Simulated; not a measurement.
# The substitutional impurity Cl_S in ZnS (F-43m) at charge 0, part 2 of 2

Wanted: the geometry of Cl_S at charge 0 in ZnS (F-43m), and the states that it brings. We take a cell of 54 host atoms with 1 S taken out and 1 Cl put in.

Plane-wave PAW DFT, r2SCAN; relaxation and single points of a defect supercell.

So far: Set-up; Relaxation, r2SCAN.

### 3. Single point

Level of this step: plane-wave PAW DFT, r2SCAN; single point of a neutral defect supercell on the structure relaxed with r2SCAN; PAW set soft_1.

The relaxed structure is kept and the sampling changed to a 2×2×2 shifted mesh. This run also reports how far each state near the gap is spread, and the spin density at the nuclei.

The sampling is now a 2×2×2 shifted mesh.

The input, q0_M1.point/input.yaml:

```yaml
crystal:
  checkpoint: "../q0_M1.relax.run"
  host: checkpoint
basis:
  ecutwfc: 500
  xc_grid: 2
hamiltonian:
  xc: r2scan
  pseudopotentials: { kind: paw, paw: { folder: soft_1 } }
kpoints:
  mp_grid: { grid: [2, 2, 2], shift: [0.5, 0.5, 0.5] }
magnetization:
  spin_polarized: true
  initial_magnetization: 1
  spin_locking: { lock_magnetization: hard }
scf:
  occupations: { method: fermi_dirac, width: 0.01 }
  max_iter: 100
output:
  forces: true
  eigenvalues: true
  charged_corrections:
    epsilon: 6.09
    static_epsilon: 9.21
    defect_position: [0.25, 0.583333, 0.583333]
  eigenstates: { localisation: true }
  populations: true
  efg: {}
checkpoint:
  read: "../q0_M1.relax.run"
  write: "../q0_M1.point.run"
  compress: false
  write_wavefunctions: false
  write_every: 100000
```

On the command line:

```console
$ dft run input.yaml --threads 4 --pin off --max-ram 15073MiB --backend cpu --events-out ev --progress --plain --runs-dir out
```

Numbers of over 12 decimals in the logs are rounded to 6 here.

The program printed:

```text
[...]
crystal.checkpoint: the structure is that of <dir>, a `relax` run, at its step 6: its result, under r2scan at a charge of 0 e; 54 atoms read, 0 with a starting moment; crystal.structure_sha256 for this input is
[...]
Crystal: 54 atoms, lattice volume = 1057.178 Å³
Basis set: ecut = 500 eV, 26813 PW (Γ), exchange–correlation on 180×180×180 points (8 copies of the dense FFT grid, shifted against one another)
Bands: 298, of which v1, the nominal top of the filled ones, is band 244 counted from 1 (243 counted from 0)
Symmetry: 1 space group operations
[...]
k-points: 4 of 8 (time reversal used)
[...]
Stability of the state it starts from, as read at its close in the collinear treatment: not read, because the mixer in use, unlike msr1, does not test its closes by its own steps (another_mixer); its run was given moments
Starting moments: Σ|m| = 1 μB on 54 of 54 sites; this step starts from the density that it was given
[...]
SCF iter  12: F=-114478.658321 eV  HF=-114478.658321 eV  |F-HF|=3.94e-9  |Δ(HF+E_count)|=   4.50e-9  Δρ=8.18e-7 (↑7.75e-7 ↓8.18e-7)  dr2=2.32e-8  dr2_τ=1.21e-10  dr2_m=1.47e-10  M=1.000 μB ∫|m|=1.036 μB  ethr=1.01e-11  ⟨swp⟩=3.1  Hψ=6309  notcnv=0
SCF 1 converged in 12 iterations: F = -114478.658321 eV  dr2 = 2.32e-8
[...]
this state was not tested for a lower state beside it, because the mixer in use, unlike msr1, does not test its closes by its own steps (another_mixer; see scf.mixing.algorithm and scf.lower_state_search)
SCF converged after 12 iterations
Magnetization: 1.0000 μB (244.0000 up, 243.0000 down)
Absolute magnetization: 1.0489 μB (∫|ρ↑−ρ↓|, with the PAW one-centre terms)
[...]
Per-site moments (μB) at R_I (Å): [(0.00357323, 0.958661), (0.00740482, 0.957002), (0.00230043, 0.955197), [... 51 left out ...]
Free energy (F): -114478.658321 eV
[...]
Internal energy: -114478.653163 eV  (E = F + TS)
E sigma→0 (E₀):  -114478.655742 eV
Entropy (-TS):   -0.005158 eV (-0.096 meV/atom)
Fermi energy:    8.995413 (↑ 9.330783, ↓ 7.079827) eV
[...]
--- Forces (eV/Å), atoms counted from 1 ---
  atom   1  Zn     0.02438511     0.03102062     0.03102953
  atom   2  S     -0.03698825    -0.03596779    -0.03592518
  [... 1 atom left out ...]
  atom   4  S     -0.06185208    -0.02280160    -0.06182270
  [... 3 atoms left out ...]
  atom   8  S     -0.06285715    -0.06286909    -0.02263116
  [... 1 atom left out ...]
  atom  10  Cl    -0.03150531    -0.03067006    -0.02901611
  [... 6 atoms left out ...]
  atom  17  Zn    -0.02740893     0.08252419     0.08322195
  [... 4 atoms left out ...]
  atom  22  S     -0.07227683     0.00120144    -0.03064606
  [... 3 atoms left out ...]
  atom  26  S     -0.07302559    -0.03085484     0.00154292
  [... 2 atoms left out ...]
  atom  29  Zn     0.08296024    -0.02865050     0.08345080
  [... 3 atoms left out ...]
  atom  33  Zn     0.08483574     0.08488838    -0.02948823
  [... 1 atom left out ...]
  atom  35  Zn    -0.02156173    -0.02145599    -0.02069935
  [... 10 atoms left out ...]
  atom  46  S     -0.02294021    -0.06183644    -0.06137756
  [... 8 atoms left out ...]
  max |Σ_I F_I| component: 8.23e-4 eV/Å
--- PAW observables at the nuclei: V_zz in 10²¹ V/m², potentials from the cell's mean, atoms counted from 1 ---
  [... 6 lines on atoms farther from the defect left out ...]
  atom   4  S  V_zz =    +1.026353   η = 0.0255   by run symmetry: allowed
            electrostatic potential = -1632.697335 V   contact ρ = 19866.278030 e/Å³   contact ρ_s (e/Å³): all electrons +0.897495, valence +0.878834
  [... 6 lines on atoms farther from the defect left out ...]
  atom   8  S  V_zz =    +1.030877   η = 0.0229   by run symmetry: allowed
[...]
atom  10  Cl V_zz =    +0.394392   η = 0.0785   by run symmetry: allowed
[...]
atom  17  Zn V_zz =    +8.246277   η = 0.0289   by run symmetry: allowed
[...]
atom  22  S  V_zz =    +0.838144   η = 0.0986   by run symmetry: allowed
[...]
atom  26  S  V_zz =    +0.841734   η = 0.0967   by run symmetry: allowed
[...]
atom  29  Zn V_zz =    +8.256568   η = 0.0280   by run symmetry: allowed
[...]
atom  33  Zn V_zz =    +8.282942   η = 0.0288   by run symmetry: allowed
[...]
atom  35  Zn V_zz =    +7.967870   η = 0.0008   by run symmetry: allowed
[...]
atom  46  S  V_zz =    +1.025690   η = 0.0253   by run symmetry: allowed
[...]
--- Band table (eV; the first three rows and the last of 8) ---
[...]
[... further k-points left out ...]
--- Löwdin populations: 54 sites ---
  site symbol       q [e]    m [muB]
     0     Zn     10.6837     0.0110
     1      S      7.1357     0.0078
  [... 1 atom left out ...]
     3      S      7.1322     0.0136
  [... 3 atoms left out ...]
     7      S      7.1322     0.0136
  [... 1 atom left out ...]
     9     Cl      7.6404     0.0076
  [... 6 atoms left out ...]
    16     Zn     10.7226     0.0548
  [... 4 atoms left out ...]
    21      S      7.1311     0.0126
  [... 3 atoms left out ...]
    25      S      7.1311     0.0126
  [... 2 atoms left out ...]
    28     Zn     10.7226     0.0547
  [... 3 atoms left out ...]
    32     Zn     10.7226     0.0547
  [... 1 atom left out ...]
    34     Zn     10.7150     0.0470
  [... 10 atoms left out ...]
    45      S      7.1322     0.0136
  [... 8 atoms left out ...]
  spilling = 0.010766 (of n_electrons = 487.000000)
```

The job ended after 7.7 min (4 threads of Arm Neoverse V1, shared host; peak memory 8.1 GiB; 30 min of CPU time).

Under r2SCAN at a 2×2×2 shifted mesh the largest force component on this structure is 0.08 eV/Å.

States next to the filling edge at the first k-point, on the run's own zero (eigenstates.tsv). The participation number counts the atoms that a state is spread over, of 54; bands count from 0.

```
spin  band  energy (eV)  occupation  participation  largest share on  share
down   237        4.890        1.00           37.8                S6   0.04
down   238        4.997        1.00           41.0               S36   0.04
down   239        5.073        1.00           40.8               S36   0.04
down   240        5.073        1.00           40.8               S36   0.04
down   241        5.485        1.00           38.8               S54   0.04
down   242        5.485        1.00           38.8               S24   0.04
down   243        8.668        0.00           51.1              Zn17   0.03
down   244        9.390        0.00           40.4              Cl10   0.05
down   245        9.564        0.00           44.7              Zn35   0.04
down   246        9.637        0.00           38.3               Zn3   0.05
down   247        9.810        0.00           46.0              Zn33   0.04
  up   239        5.061        1.00           40.9               S36   0.04
  up   240        5.061        1.00           40.9               S36   0.04
  up   241        5.474        1.00           38.7               S54   0.04
  up   242        5.474        1.00           38.7               S24   0.04
  up   243        8.600        1.00           48.5              Zn17   0.04
  up   244        9.300        0.95           36.2              Cl10   0.06
  up   245        9.512        0.00           43.0              Zn35   0.05
  up   246        9.600        0.00           37.7               Zn3   0.05
  up   247        9.777        0.00           44.0              Zn35   0.07
  up   248        9.783        0.00           45.8              Zn33   0.05
  up   249        9.783        0.00           45.8              Zn17   0.04
```

Valence electrons by atom (Löwdin), nearest atoms first, with the excess over far atoms of the same element, which can also hold differences between inequivalent host sites (the log counts sites from 0):

```
atom  distance from the centre (Å)  electrons  excess
Cl10                          0.02      7.640       -
Zn33                          2.53     10.723   0.036
Zn29                          2.53     10.723   0.036
Zn17                          2.54     10.723   0.036
Zn35                          2.54     10.715   0.028
  S8                          3.81      7.132  -0.003
  S4                          3.81      7.132  -0.003
 S46                          3.81      7.132  -0.003
```

The atoms' spheres hold 0.43 of the 1 μB, none over 0.03 μB.

Contact couplings A = (2/3) μ0 ge μB gN μN ρs / (2S h), for each element's most abundant magnetic isotope:

```
atom  isotope  distance from the centre (Å)  contact spin density (e/Å³)  A (MHz)
Cl10     35Cl                          0.02                         3.57    232.1
Zn17     67Zn                          2.54                         2.75    114.3
Zn29     67Zn                          2.53                         2.75    114.2
Zn33     67Zn                          2.53                         2.75    114.0
Zn35     67Zn                          2.54                         2.40     99.8
 S28      33S                          3.83                        0.974     49.6
 S16      33S                          3.83                        0.974     49.6
 S12      33S                          3.83                        0.973     49.5
Zn41     67Zn                          5.87                         1.19     49.4
Zn49     67Zn                          5.87                         1.19     49.4
```

From the caveats of place-levels on the r2SCAN run of this state at a 2×2×2 shifted mesh, each cut to its opening words:

- charge 0 (1 μB): a band-filling correction moves a carrier to the host's band edge, which changes its energy by -0.663 eV
- charge 0 (1 μB): its moments are held at its close (magnetization.spin_locking), by a field of 0.332 eV a Bohr magneton, and its energy and levels are of the state that this [...]
- charge 0 (1 μB): flagged: stability check not made

### 4. Outcome

```
charge                                                                 : 0
total moment                                                           : 1.00 μB, locked in the input
energy gained in the first finished relaxation of this state as set up : 1.01 eV, from the randomly displaced start
largest displacement from the ideal sites                              : 0.20 Å
neighbours of Cl10                                                     : Zn 2.52, Zn 2.54, Zn 2.54, Zn 2.54, S 3.81, S 3.81, S 3.81, S 3.82, S 3.82, S 3.82, S 3.82, S 3.82, S 3.82, S 3.83 Å
move of Cl10 off its site                                              : 0.02 Å
states at the filling edge                                             : filled in part
```

In words: At charge 0 the cell relaxes by 1.01 eV from its start (a figure that depends in part on that start) in its first finished relaxation; after the last one (r2SCAN) atoms stand up to 0.20 Å from the ideal sites. place-levels (r2SCAN) holds charge 0 at 1 μB, and puts (+1/0) at 2.70 eV (with band filling) (no change of the lowest state) and (0/−1) at 2.70 eV (with band filling) (no change of the lowest state) above the valence top, with a gap of 2.70 eV. The energy fell by 1.005 eV from the randomly displaced start; against the sites as typed, Zn33 ends farthest off, by 0.20 Å, once the mean shift is taken out. Under r2SCAN at a 2×2×2 shifted mesh, some levels at the filling edge are filled in part, under a smearing of 0.01 eV. Under r2SCAN at a 2×2×2 shifted mesh, the place-levels run that reads this state adds a band-filling term of -0.66 eV, which it does where it finds carriers beyond a band edge of the host. Under r2SCAN the spin or a carrier reads as spread out; as far as it is, those hyperfine couplings shrink as the cell grows and aren't those of a centre alone. What this leaves open: r2SCAN makes the gap too small and tends to spread out bound carriers.

[Logs are printed without paths, hosts, clocks, repeated set-up lines and the standing remarks that a program may print on its own settings, such as how far it seeks lower states.]

[Hosts, paths, dates, database ids (printed as entryN), source tags and the programs' standing remarks are cut or masked in the printed files.]

[A defect's name tells the site on which it was built; relaxed atoms can leave that site.]

[For some hosts the program warned that the k-mesh of the response run may be too coarse for force constants and the static dielectric constant; such warnings are not shown here.]
